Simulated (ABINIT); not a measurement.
# KF (Carobbiite): G0W0 in ABINIT against the bands in the screening, part 2 of 2

Aim: move the bands in the screening of a G0W0 run on KF (Carobbiite) over a wide range.

ABINIT 10.8.3; LDA and many-body steps on it, plane waves. Known limits of the many-body steps: not at the basis limit; coarse k mesh.

So far. Step 2 (Screening, 4×4×4 mesh, 16 bands, screening to 106.1 eV): Local fields lower ε∞ by 8 %. On a Γ-centred mesh this coarse the value itself is usually too large, while a short band sum pulls it down. Step 3 (16 bands): The gap on the mesh goes from 5.82 eV to 10.39 eV, a correction of +4.57 eV.

**5. 29 bands**

This step: G0W0 on LDA, plane waves, norm-conserving pseudopotentials.

Input file run.abi:

```
acell 3*1.0 Angstrom
rprim 
  -0.000000000000 2.671850000000 2.671850000000
  2.671850000000 -0.000000000000 2.671850000000
  2.671850000000 2.671850000000 0.000000000000
ntypat 2
znucl 19 9
natom 2
typat 1 2
xred 
  0.000000000000 0.000000000000 0.000000000000
  0.500000000000 0.500000000000 0.500000000000
pp_dirpath "pseudos"
pseudos "K.upf, F.upf"
ecut 36
ngkpt 4 4 4
nshiftk 1
shiftk 0 0 0
kptopt 1
chksymbreak 0
istwfk *1
occopt 1
irdwfk 1
optdriver 4
nband 29
gwcalctyp 0
ecutsigx 36
symsigma 1
nkptgw 1
kptgw 
  0.0000000000 0.0000000000 0.0000000000
bdgw 
  6 12
ecuteps 3.9
irdscr 1
ppmodel 1
indata_prefix "in"
outdata_prefix "out"
tmpdata_prefix "tmp"
```

On the command line:

```sh
> OMP_NUM_THREADS=1 mpirun -n 4 abinit run.abi > log
```

The log of the run:

```text
.Version 10.8.3 of ABINIT. v10.8.2 released Aug 2026.

 Symmetries : space group Fm -3 m (#225); Bravais cF (face-center cubic)
[... echo of the input left out ...]
== DATASET  1 ==================================================================
-   mpi_nproc: 4, omp_nthreads: 1 (-1 if OMP is not activated)

--- !DatasetInfo
iteration_state: {dtset: 1, }
dimensions: {natom: 2, nkpt: 8, mband: 29, nsppol: 1, nspinor: 1, nspden: 1, mpw: 2685, }
cutoff_energies: {ecut:  36.0, pawecutdg:  -1.0, }
electrons: {nelect:   1.60000000E+01, charge:   0.00000000E+00, occopt:   1.00000000E+00, tsmear:   1.00000000E-02, }

 SIGMA: Calculation of the GW corrections

 Based on a program developped by R.W. Godby, V. Olevano, G. Onida, and L. Reining.
 Incorporated in ABINIT by V. Olevano, G.-M. Rignanese, and M. Torrent.
.Using double precision arithmetic ; gwpc =  8

[... cell and pseudopotentials left out ...]
--------------------------------------------------------------------------------

 ==== K-mesh for the wavefunctions ====
 Number of points in the irreducible wedge :     8
[... list of points left out ...]
 Together with 48 symmetry operations and time-reversal symmetry
 yields    64 points in the full Brillouin Zone.

 ==== Q-mesh for screening function ====
 Number of points in the irreducible wedge :     8
[... list of points left out ...]
 Together with 48 symmetry operations and time-reversal symmetry
 yields    64 points in the full Brillouin Zone.

 vcoul_init : cutoff-mode = AUXILIARY_FUNCTION
 q-points for optical limit:   1
     1)      0.000010    0.000020    0.000030
 setmesh: FFT mesh size selected  =    40x   40x   40
          total number of points  =        64000

 Number of electrons calculated from density =   16.0000; Expected =   16.0000
[...]
number of q-points in BZ                           64
 number of frequencies for dSigma/dE                 9
 frequency step for dSigma/dE [eV]                0.25
 number of omega for Sigma on real axis              0
 max omega for Sigma on real axis  [eV]           0.00
 zcut for avoiding poles [eV]                     0.10

 EPSILON^-1 parameters (SCR file):
 dimension of the eps^-1 matrix on file            113
 dimension of the eps^-1 matrix used               113
 number of plane-waves for wavefunctions          2685
 number of bands                                    29
 number of q-points in IBZ                           8
 number of frequencies                               2
 number of real frequencies                          1
 number of imag frequencies                          1

 matrix elements of self-energy operator (all in [eV])

 Perturbative Calculation

--- !SelfEnergy_ee
iteration_state: {dtset: 1, }
kpoint     : [   0.000,    0.000,    0.000, ]
spin       : 1
KS_gap     :    5.821
QP_gap     :    9.927
Delta_QP_KS:    4.105
data: !SigmaeeData |
     Band     E0 <VxcDFT>   SigX SigC(E0)      Z dSigC/dE  Sig(E)    E-E0       E
        6  -0.305 -21.597 -29.368   5.124   0.806  -0.241 -23.731  -2.134  -2.439
        7  -0.305 -21.597 -29.368   5.124   0.806  -0.241 -23.731  -2.134  -2.439
        8  -0.305 -21.597 -29.368   5.124   0.806  -0.241 -23.731  -2.134  -2.439
        9   5.516  -8.806  -4.130  -2.480   0.898  -0.114  -6.835   1.972   7.488
       10  10.239 -11.047  -4.836  -2.418   0.893  -0.120  -7.661   3.386  13.624
       11  10.239 -11.047  -4.836  -2.418   0.893  -0.120  -7.661   3.386  13.624
       12  10.239 -11.047  -4.836  -2.418   0.893  -0.120  -7.661   3.386  13.624

== END DATASET(S) ==============================================================
================================================================================

 -outvars: echo values of variables after computation  --------
           etotal      0.0000000000E+00
            nband          29
             nkpt           8
          spgroup         225
 [... the other variables as echoed above ...]

 Calculation completed.
```

Elapsed: 2.8 s, on 4 MPI ranks of Arm Neoverse V1, shared host; peak memory 0.14 GiB.

Numbers from this step:

- G0W0 gap on the points computed: 9.927 eV
- starting gap on the mesh: 5.821 eV
- k of the valence top: 0, 0, 0
- k of the conduction bottom: 0, 0, 0
- Z at the valence top: 0.806
- Z at the conduction bottom: 0.898
- least direct G0W0 gap on the computed points: 9.927 eV

Against the run before, the gap moves by −0.463 eV.

**6. Screening, 4×4×4 mesh, 58 bands, screening to 106.1 eV**

This step: RPA screening on LDA, plane waves, norm-conserving pseudopotentials.

run.abi: that of step 5 with these lines changed.

```diff
@@ -23,15 +23,8 @@
 irdwfk 1
-optdriver 4
-nband 29
-gwcalctyp 0
-ecutsigx 36
-symsigma 1
-nkptgw 1
-kptgw 
-  0.0000000000 0.0000000000 0.0000000000
-bdgw 
-  6 12
+optdriver 3
+nband 58
 ecuteps 3.9
-irdscr 1
-ppmodel 1
+inclvkb 2
+awtr 1
+symchi 1
 indata_prefix "in"
```

The log of the run:

```text
.Version 10.8.3 of ABINIT. v10.8.2 released Aug 2026.

 Symmetries : space group Fm -3 m (#225); Bravais cF (face-center cubic)
[... echo of the input left out ...]
== DATASET  1 ==================================================================
-   mpi_nproc: 4, omp_nthreads: 1 (-1 if OMP is not activated)

--- !DatasetInfo
iteration_state: {dtset: 1, }
dimensions: {natom: 2, nkpt: 8, mband: 58, nsppol: 1, nspinor: 1, nspden: 1, mpw: 2685, }
cutoff_energies: {ecut:  36.0, pawecutdg:  -1.0, }
[...]
--------------------------------------------------------------------------------
[... chi0 elements left out ...]
 For q-point:  0.000010 0.000020 0.000030
  dielectric constant =   1.9533
  dielectric constant without local fields =   2.1596

  Average fulfillment of the sum rule on Im[epsilon] for q-point    1 :     52.91  [%]
[... wings left out ...]
  q-point number  2        q = ( 0.250000, 0.000000, 0.000000) [r.l.u.]
--------------------------------------------------------------------------------
[... chi0 elements left out ...]
  Average fulfillment of the sum rule on Im[epsilon] for q-point    2 :     65.94  [%]

 [... 6 further q-points ...]
```

The job ended after 6.6 s (4 MPI ranks; peak memory 0.49 GiB; 26 s of CPU time).

Numbers from this step:

- ε∞ with local fields, on this mesh, along the program's q direction: 1.953
- the same without local fields: 2.160
- plasma frequency: 24.05 eV
- plane waves in the screening matrix: 113

**7. 58 bands**

This step: G0W0 on LDA, plane waves, norm-conserving pseudopotentials.

run.abi: that of step 6 with these lines changed.

```diff
@@ -23,8 +23,15 @@
 irdwfk 1
-optdriver 3
-nband 58
+optdriver 4
+nband 29
+gwcalctyp 0
+ecutsigx 36
+symsigma 1
+nkptgw 1
+kptgw 
+  0.0000000000 0.0000000000 0.0000000000
+bdgw 
+  6 12
 ecuteps 3.9
-inclvkb 2
-awtr 1
-symchi 1
+irdscr 1
+ppmodel 1
 indata_prefix "in"
```

The log of the run:

```text
.Version 10.8.3 of ABINIT. v10.8.2 released Aug 2026.

 Symmetries : space group Fm -3 m (#225); Bravais cF (face-center cubic)
[... echo of the input left out ...]
== DATASET  1 ==================================================================
-   mpi_nproc: 4, omp_nthreads: 1 (-1 if OMP is not activated)

--- !DatasetInfo
iteration_state: {dtset: 1, }
dimensions: {natom: 2, nkpt: 8, mband: 29, nsppol: 1, nspinor: 1, nspden: 1, mpw: 2685, }
cutoff_energies: {ecut:  36.0, pawecutdg:  -1.0, }
[...]
10  10.239 -11.047  -4.836  -2.539   0.894  -0.119  -7.765   3.281  13.520
       11  10.239 -11.047  -4.836  -2.539   0.894  -0.119  -7.765   3.281  13.520
       12  10.239 -11.047  -4.836  -2.539   0.894  -0.119  -7.765   3.281  13.520

== END DATASET(S) ==============================================================
================================================================================

 -outvars: echo values of variables after computation  --------
           etotal      0.0000000000E+00
            nband          29
             nkpt           8
          spgroup         225
 [... the other variables as echoed above ...]

 Calculation completed.
```

Wall time 2.8 s (4 MPI ranks); peak memory 0.14 GiB.

This step gave:

* G0W0 gap on the points computed: 9.719 eV
* starting gap on the mesh: 5.821 eV
* k of the valence top: 0, 0, 0
* k of the conduction bottom: 0, 0, 0
* least direct G0W0 gap on the computed points: 9.719 eV

Against the run before, the gap moves by −0.208 eV.

**8. The runs together**

Times are wall times on 4 MPI ranks of Arm Neoverse V1, shared host, good to a factor of about two. A run's time includes the screening step that it read.

```csv
run,mesh,bands,screening cutoff (eV),DFT gap (eV),gap on the mesh (eV),direct (eV),ε∞ used,time
16 bands,4×4×4,29,106.1,5.821,10.390,10.390,1.84,5.7 s
29 bands,4×4×4,29,106.1,5.821,9.927,9.927,1.93,7.1 s
58 bands,4×4×4,29,106.1,5.821,9.719,9.719,1.95,9.3 s
```

**9. Outcome**

| Property | Result |
| --- | --- |
| 16 bands | 10.390 eV |
| 29 bands | 9.927 eV |
| 58 bands | 9.719 eV |
| known limits | not at the basis limit; coarse k mesh |

The setting moved: bands in the screening. From 16 bands to 58 bands the gap moves by −0.67 eV. The last step still moves it by −0.208 eV. Bands and screening cutoff are coupled, so a series along one setting does not show full convergence. Bands and cutoff are finite, so the gap is not at the basis limit. The miss can reach some tenths of an eV and take either sign; the mesh is an error of its own. In the G0W0 runs levels were corrected at 1 k point alone, so a gap called «on the mesh» is the least over those, and an edge elsewhere would be missed. The 4×4×4 mesh is coarse for this cell, which bears on the long-range parts of exchange and screening.

[Paths, hosts, dates, memory and timing lines, banners, echoed tables and standing remarks are left out of the program output.]

[Logs are printed without paths, hosts, clocks, repeated set-up lines and the standing remarks that a program may print on its own settings, such as how far it seeks lower states.]

[Runs of the session that timed out or met a known fault of the program may be left out.]

[Hosts, paths, dates, database ids (printed as entryN), source tags and the programs' standing remarks are cut or masked in the printed files.]

[G0W0 gaps are taken among the corrected bands and points alone; a level outside them can change the order at an edge.]

[Where the unnamed code stands beside ABINIT at settings called matched, ABINIT's density can come from a denser mesh and the files from another edition; pairs whose starting gaps differed by over 0.03 eV were left out, so agreement reads better than it is.]
